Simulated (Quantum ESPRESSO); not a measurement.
# Calculated records

```
Dielectric function and optical constants of AlP
1.0
     0.00000    2.72550    2.72550
     2.72550    0.00000    2.72550
     2.72550    2.72550    0.00000
P Al
1 1
Direct
  0.75000 0.75000 0.75000
  0.00000 0.00000 0.00000
# method: DFT, PBE, plane waves with norm-conserving potentials (PseudoDojo), scalar-relativistic, independent-particle optical response without local fields and without the non-local commutator (and 2 further levels or steps)
# program: Quantum ESPRESSO 7.5
# settings of one run: response mesh 11×11×11, line width 0.3 eV, cutoff 70 Ry
# cost: 4 runs, 4.3 min in all on 4 MPI ranks of Arm Neoverse V2, shared host (the runs of this entry)
# notes: The database entry behind the starting cell differs from later determinations by our own check (0.1 to 0.3 % short, probably kX units). Excitons and phonon-assisted transitions are missing, and so are local fields; PBE gaps are as a rule too small, which pulls the onset down and ε∞ up. epsilon.x leaves out the commutator of the non-local potential, so its intensities are off, as a rule too high.
# electronic dielectric constant ε∞, mean over x, y and z (by symmetry where fewer were run) (independent particles): 10.1
# main peak of Im epsilon, first axis: 4.49 eV
# centre of weight of the strongest loss peak in the window, first axis: 18.6 eV
```

[Machine, clock, banner and «Message from routine» lines are left out of the logs.]

[Logs are printed without paths, hosts, clocks, repeated set-up lines and the standing remarks that a program may print on its own settings, such as how far it seeks lower states.]

[Hosts, paths, dates, database ids (printed as entryN), source tags and the programs' standing remarks are cut or masked in the printed files.]
